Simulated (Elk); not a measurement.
# KMnF3: moments or none

Wanted: the moments of KMnF3 and the energy gained by spin polarisation.

Main program and level: Elk 11.2.3 (patched build); PBE with U = 3.30 eV, J = 0.90 eV on Mn d; all-electron APW+lo, Dirac cores, scalar-relativistic bands.

## (1) The structure

Symmetry: Pm-3m, No. 221, cubic system. Conventional cell: a = 4.189 Å, b = 4.189 Å, c = 4.189 Å, α = 90.00°, β = 90.00°, γ = 90.00°. K has 12 F at 2.96 Å nearest. Nearest to Mn lie 6 F at 2.09 Å. Nearest to F lie 2 Mn at 2.09 Å and 4 K at 2.96 Å. Farther neighbours and most contacts between anions are not listed.

## (2) Order 1, typed as ferro +

Parallel moments need no larger cell; this start tests for a ferromagnetic state only. A Hubbard term is added for the open shell, at a value in common use.

The last three numbers of an atom's line are a seed field in its sphere. It points against the wanted moment and shrinks by the factor reducebf each loop.

elk.in

```
tasks
  0

xctype
  20

rgkmax
  7.0

nempty
  12

swidth
  0.003

reducebf
  0.6

epsengy
  1e-05

maxscl
  100

lmaxi
  3

spinpol
  .true.

sppath
  './'

avec
  7.91662965389 0.00000000000 0.00000000000
  0.00000000000 7.91662965389 0.00000000000
  0.00000000000 0.00000000000 7.91662965389

atoms
  3
  'K.in'
  1
  0.5000000000 0.5000000000 0.5000000000   0.000000 0.000000 0.000000
  'Mn.in'
  1
  0.0000000000 0.0000000000 0.0000000000   0.000000 0.000000 -0.450000
  'F.in'
  3
  0.5000000000 0.0000000000 0.0000000000   0.000000 0.000000 0.000000
  0.0000000000 0.5000000000 0.0000000000   0.000000 0.000000 0.000000
  0.0000000000 0.0000000000 0.5000000000   0.000000 0.000000 0.000000

ngridk
  6 6 6

dft+u
  1 1
  2 2 0.121273 0.033074
```

Command:

```console
$ OMP_NUM_THREADS=2 elk
```

Numbers of over 12 decimals in the logs are rounded to 6 here.

The log of the run:

```text
Warning(gndstate): forces or DFT+U at lmaxo under 8 : 6
  [figures from our tests cut]: type lmaxo 8 and lmaxapw 10

--- INFO.OUT ---
┌─────────────────────────┐
│ Elk code version 11.2.3 │
└─────────────────────────┘

All units are atomic (Hartree, Bohr, etc.)

┌─────────────────────────────────────────────────┐
│ Ground-state run starting from atomic densities │
└─────────────────────────────────────────────────┘

Lattice vectors :
   7.916629654       0.000000000       0.000000000
   0.000000000       7.916629654       0.000000000
   0.000000000       0.000000000       7.916629654

Reciprocal lattice vectors :
  0.7936692231       0.000000000       0.000000000
   0.000000000      0.7936692231       0.000000000
   0.000000000       0.000000000      0.7936692231

Unit cell volume      :    496.1591288
Brillouin zone volume :   0.4999408436

Muffin-tin inner radius fraction :   0.1000000000E-01

Nuclei treated as point charges

Species : 1 (K)
 parameters loaded from : K.in
 name : potassium
 nuclear charge    :   -19.00000000
 electronic charge :    19.00000000
 atomic mass :    71271.84090
 muffin-tin radius :    2.400000000
 number of radial points in muffin-tin :    993
 inner part over the whole radius :   0.9891652203E-02
 number on inner part of muffin-tin    :    697
 approximate nuclear radius :   0.6514746337E-04
 number of mesh points to nuclear radius :    319
 atomic positions (lattice), magnetic fields (Cartesian) :
  1 :   0.00000000  0.00000000  0.00000000    0.00000000  0.00000000  0.00000000

Species : 2 (Mn)
 parameters loaded from : Mn.in
 name : manganese
 nuclear charge    :   -25.00000000
 electronic charge :    25.00000000
 atomic mass :    100145.9370
 muffin-tin radius :    2.131808087
 number of radial points in muffin-tin :    993
 inner part over the whole radius :   0.9991345988E-02
 number on inner part of muffin-tin    :    698
 approximate nuclear radius :   0.7074591925E-04
 number of mesh points to nuclear radius :    332
 atomic positions (lattice), magnetic fields (Cartesian) :
  1 :   0.50000000  0.50000000  0.50000000    0.00000000  0.00000000 -0.45000000

Species : 3 (F)
 parameters loaded from : F.in
 name : fluorine
 nuclear charge    :   -9.000000000
 electronic charge :    9.000000000
 atomic mass :    34631.97045
 muffin-tin radius :    1.776506740
 number of radial points in muffin-tin :    593
 inner part over the whole radius :   0.9817070410E-02
 number on inner part of muffin-tin    :    408
 approximate nuclear radius :   0.5278478738E-04
 number of mesh points to nuclear radius :    176
 atomic positions (lattice), magnetic fields (Cartesian) :
  1 :   0.00000000  0.50000000  0.50000000    0.00000000  0.00000000  0.00000000
  2 :   0.50000000  0.00000000  0.50000000    0.00000000  0.00000000  0.00000000
  3 :   0.50000000  0.50000000  0.00000000    0.00000000  0.00000000  0.00000000

Total number of atoms per unit cell :    5
Total muffin-tin volume :    168.9425637
 ratio of muffin-tin to unit cell volume :   0.3405007666

Spin treatment :
 spin-polarised
 global magnetic field (Cartesian) :    0.000000000       0.000000000       0.000000000
 collinear magnetisation in z-direction

Number of Bravais lattice symmetries :   48
Number of crystal symmetries         :   48
Crystal has inversion symmetry
Real symmetric eigensolver will be used

k-point grid :      6     6     6
k-point offset :    0.000000000       0.000000000       0.000000000
k-point set is reduced with full crystal symmetry group
Total number of k-points :       20

Muffin-tin radius times maximum |G+k| :    7.000000000
 using average radius
Maximum |G+k| for APW functions       :    3.549217602
Maximum (1/2)|G+k|²                   :    6.298472792
Maximum |G| for potential and density :    12.00000000
Constant for pseudocharge density :    7
 order of it for each species :   14  14  14
 order of it for pair densities of each species (exact exchange by exxq0 0: 14) :   14  11   7
Radial integration step length :    1

G-vector grid sizes :     32    32    32
Number of G-vectors :    14411

Maximum angular momentum used for
 APW functions            :    8
 outer part of muffin-tin :    6
 inner part of muffin-tin :    3

Total nuclear charge    :   -71.00000000
Total core charge       :    26.00000000
Total valence charge    :    45.00000000
Total excess charge     :    0.000000000
Total electronic charge :    71.00000000

Effective Wigner radius, rₛ :    1.186018171

Number of empty states         :     60
Total number of valence states :    166
Total number of core states    :     26

Third-order local-orbitals added for an l without core states : T
Total number of local-orbitals :     64

Exchange-correlation functional :     20     0     0
 Perdew-Burke-Ernzerhof, Phys. Rev. Lett. 77, 3865 (1996)
 gradient requirement :    1
 generalised gradient approximation (GGA)

DFT+U calculation
 fully localised limit (FLL)
 see Phys. Rev. B 52, R5467 (1995)
 species : 2 (Mn), l = 2, U =   0.12127300, J =   0.03307400

Smearing type :    3
 Fermi-Dirac
Smearing width :   0.3000000000E-02
Effective electronic temperature (K) :    947.3250744

Mixing type :    3
 Broyden mixing, J. Phys. A: Math. Gen. 17, L317 (1984)

Kohn-Sham potential initialised from atomic data

┌──────────────────────────────┐
│ Self-consistent loop started │
└──────────────────────────────┘

┌─────────────────┐
│ Loop number : 1 │
└─────────────────┘

Energies :
 Fermi                       :     0.27690890305049E-01
 sum of occupied eigenvalues :     -1183.6050609240
 electron kinetic            :      2083.2201094673
 core electron kinetic       :      1849.1092413914
 Coulomb                     :     -4026.7071661245
 Coulomb potential           :     -3101.9852414365
 nuclear-nuclear             :     -332.15896609180
 electron-nuclear            :     -4296.8126473570
 Hartree                     :      602.26444732426
 Madelung                    :     -2475.7145454063
 xc potential                :     -164.62085815442
 xc effective B-field        :    -0.387932
 external B-field            :      0.000000
 exchange                    :     -114.93066083882
 correlation                 :     -2.790773
 DFT+U                       :     0.182682
 electron entropic           :    -0.10058603775050E-02
 total energy                :     -2061.0268141964
 (external B-field energy excluded from total)

Density of states at Fermi energy :    29.61567000
 (states/Hartree/unit cell)

Estimated indirect band gap :   0.8977081781E-04
 from k-point 10 to k-point 20
Estimated direct band gap   :   0.1845306214E-01
 at k-point 10

Charges :
 core                        :    26.00000000
[...]
atom 3                    :   0.7690065553E-01
 total in muffin-tins        :    4.580212886
 total moment                :    4.884394359

┌─────────────────┐
│ Loop number : 2 │
└─────────────────┘

Energies :
 Fermi                       :     0.32353137628102E-01
 sum of occupied eigenvalues :     -1183.6501454603
 electron kinetic            :      2077.0395492671
 core electron kinetic       :      1845.8401376960
 Coulomb                     :     -4026.9656447565
 Coulomb potential           :     -3101.7785581360
 nuclear-nuclear             :     -332.15896609180
 electron-nuclear            :     -4297.5373390327
 Hartree                     :      602.73066036805
 Madelung                    :     -2476.0763656885
 xc potential                :     -158.54532525222
 xc effective B-field        :    -0.415946
 external B-field            :      0.000000
 exchange                    :     -114.98322857859
 correlation                 :     -2.789478
 DFT+U                       :     0.188839
 electron entropic           :    -0.14483906063231E-06
 total energy                :     -2067.5099631439
 (external B-field energy excluded from total)

Density of states at Fermi energy :   0.1222410306E-02
 (states/Hartree/unit cell)

Estimated indirect band gap :   0.6694582019E-01
 from k-point 20 to k-point 1
Estimated direct band gap   :   0.8259119967E-01
 at k-point 10

Charges :
 core                        :    26.00000000
 valence                     :    45.00000000
 interstitial                :    4.015063139
 muffin-tins (core leakage)
  species : 1 (K)
   atom 1                    :    17.51744646     ( -0.1025229786E-06)
  species : 2 (Mn)
   atom 1                    :    22.99011224     ( -0.2178035921E-06)
  species : 3 (F)
   atom 1                    :    8.825792719     ( -0.2854901853E-06)
   atom 2                    :    8.825792719     ( -0.2854901853E-06)
   atom 3                    :    8.825792719     ( -0.2854901853E-06)
 total in muffin-tins        :    66.98493686
 total calculated charge     :    70.99970423
 total charge                :    71.00000000
 error                       :   0.2957724747E-03

Moments :
 interstitial                :   0.2934409401
 muffin-tins
  species : 1 (K)
   atom 1                    :   0.1288572213E-02
  species : 2 (Mn)
   atom 1                    :    4.497763875
  species : 3 (F)
   atom 1                    :   0.6914409365E-01
   atom 2                    :   0.6914409365E-01
   atom 3                    :   0.6914409365E-01
 total in muffin-tins        :    4.706484728
 total moment                :    4.999925668

RMS change in Kohn-Sham potential (target) :    3.188397458     (  0.1000000000E-05)
Absolute change in total energy (target)   :    6.483148948     (  0.1000000000E-04)

[... loops 3 to 18 left out ...]

┌──────────────────┐
│ Loop number : 19 │
└──────────────────┘

Energies :
 Fermi                       :     0.162520
 sum of occupied eigenvalues :     -1173.8965109060
 electron kinetic            :      2079.0702096812
 core electron kinetic       :      1848.8574700499
 Coulomb                     :     -4022.7036311478
 Coulomb potential           :     -3101.3171163907
 nuclear-nuclear             :     -332.15896609180
 electron-nuclear            :     -4289.3703352360
 Hartree                     :      598.82567017994
 Madelung                    :     -2472.0450729525
 xc potential                :     -151.23344501041
 xc effective B-field        :    -0.416158
 external B-field            :      0.000000
 exchange                    :     -114.41362717766
 correlation                 :     -2.787699
 DFT+U                       :     0.189962
 electron entropic           :    -0.97550765960570E-08
 total energy                :     -2060.6447858335
 (external B-field energy excluded from total)

Density of states at Fermi energy :   0.8172197805E-04
 (states/Hartree/unit cell)

Estimated indirect band gap :   0.7201409546E-01
 from k-point 20 to k-point 1
Estimated direct band gap   :   0.1378592678
 at k-point 10

Charges :
 core                        :    26.00000000
 valence                     :    45.00000000
 interstitial                :    4.398044386
 muffin-tins (core leakage)
  species : 1 (K)
   atom 1                    :    17.59088427     ( -0.1017796176E-06)
  species : 2 (Mn)
   atom 1                    :    23.05055751     ( -0.2178011567E-06)
  species : 3 (F)
   atom 1                    :    8.653504609     ( -0.2854674710E-06)
   atom 2                    :    8.653504609     ( -0.2854674710E-06)
   atom 3                    :    8.653504609     ( -0.2854674710E-06)
 total in muffin-tins        :    66.60195561
 total calculated charge     :    70.99971713
 total charge                :    71.00000000
 error                       :   0.2828695621E-03

Moments :
 interstitial                :   0.2934477996
 muffin-tins
  species : 1 (K)
   atom 1                    :   0.3608954650E-03
  species : 2 (Mn)
   atom 1                    :    4.517704292
  species : 3 (F)
   atom 1                    :   0.6280440544E-01
   atom 2                    :   0.6280440544E-01
   atom 3                    :   0.6280440544E-01
 total in muffin-tins        :    4.706478404
 total moment                :    4.999926204

RMS change in Kohn-Sham potential (target) :   0.7338339448E-07 (  0.1000000000E-05)
Absolute change in total energy (target)   :   0.5822780167E-05 (  0.1000000000E-04)

Convergence targets achieved

┌──────────────────┐
│ Loop number : 20 │
└──────────────────┘

Energies :
 Fermi                       :     0.162520
 sum of occupied eigenvalues :     -1173.8965103538
 electron kinetic            :      2079.0702104333
 core electron kinetic       :      1848.8574702390
 Coulomb                     :     -4022.7036313482
 Coulomb potential           :     -3101.3171166819
 nuclear-nuclear             :     -332.15896609180
 electron-nuclear            :     -4289.3703353242
 Hartree                     :      598.82567006775
 Madelung                    :     -2472.0450730073
 xc potential                :     -151.23344552020
 xc effective B-field        :    -0.416158
 external B-field            :      0.000000
 exchange                    :     -114.41362713670
 correlation                 :     -2.787699
 DFT+U                       :     0.189962
 electron entropic           :    -0.97551755359373E-08
 total energy                :     -2060.6447852467
 (external B-field energy excluded from total)

Density of states at Fermi energy :   0.8172287156E-04
 (states/Hartree/unit cell)

Estimated indirect band gap :   0.7201403420E-01
 from k-point 20 to k-point 1
Estimated direct band gap   :   0.1378590332
 at k-point 10

Charges :
 core                        :    26.00000000
 valence                     :    45.00000000
 interstitial                :    4.398044392
 muffin-tins (core leakage)
  species : 1 (K)
   atom 1                    :    17.59088427     ( -0.1017797207E-06)
  species : 2 (Mn)
   atom 1                    :    23.05055753     ( -0.2178009542E-06)
  species : 3 (F)
   atom 1                    :    8.653504604     ( -0.2854673196E-06)
   atom 2                    :    8.653504604     ( -0.2854673196E-06)
   atom 3                    :    8.653504604     ( -0.2854673196E-06)
 total in muffin-tins        :    66.60195561
 total calculated charge     :    70.99971713
 total charge                :    71.00000000
 error                       :   0.2828695696E-03

Moments :
 interstitial                :   0.2934476318
 muffin-tins
  species : 1 (K)
   atom 1                    :   0.3608864073E-03
  species : 2 (Mn)
   atom 1                    :    4.517704076
  species : 3 (F)
   atom 1                    :   0.6280453651E-01
   atom 2                    :   0.6280453651E-01
   atom 3                    :   0.6280453651E-01
 total in muffin-tins        :    4.706478572
 total moment                :    4.999926204

┌──────────────────────────────┐
│ Self-consistent loop stopped │
└──────────────────────────────┘

Warning : forces or DFT+U at lmaxo under 8 : 6

Wrote STATE.OUT
```

Run time: 3.1 min. Hardware: 2 threads of Arm Neoverse V2, shared host; peak memory 0.2 GiB.

Spin moment in the muffin-tin sphere by atom:

```tsv
atom	spin moment in the muffin-tin sphere (μB)
K1	0.00
Mn2	4.52
F3	0.06
F4	0.06
F5	0.06
```

This step gave:

```
density of states at the Fermi level : 3.00e-6 states/eV/cell
moment between the spheres           : 0.2934 μB
magnetization                        : 5.000 μB
final state                          : ferromagnetic
```

After 20 cycles the largest moment stands at 4.52 μB.

(Part 1 of 2 ends here.)

[Logs and program files are shortened in this print: banners, set-up blocks, solver, clock and traceback lines can be left out without a mark of their own.]

[Logs are printed without paths, hosts, clocks, repeated set-up lines and the standing remarks that a program may print on its own settings, such as how far it seeks lower states.]

[Hosts, paths, dates, database ids (printed as entryN), source tags and the programs' standing remarks are cut or masked in the printed files.]

[Where a cell is said to come from a database of computed structures, the database is the Materials Project.]
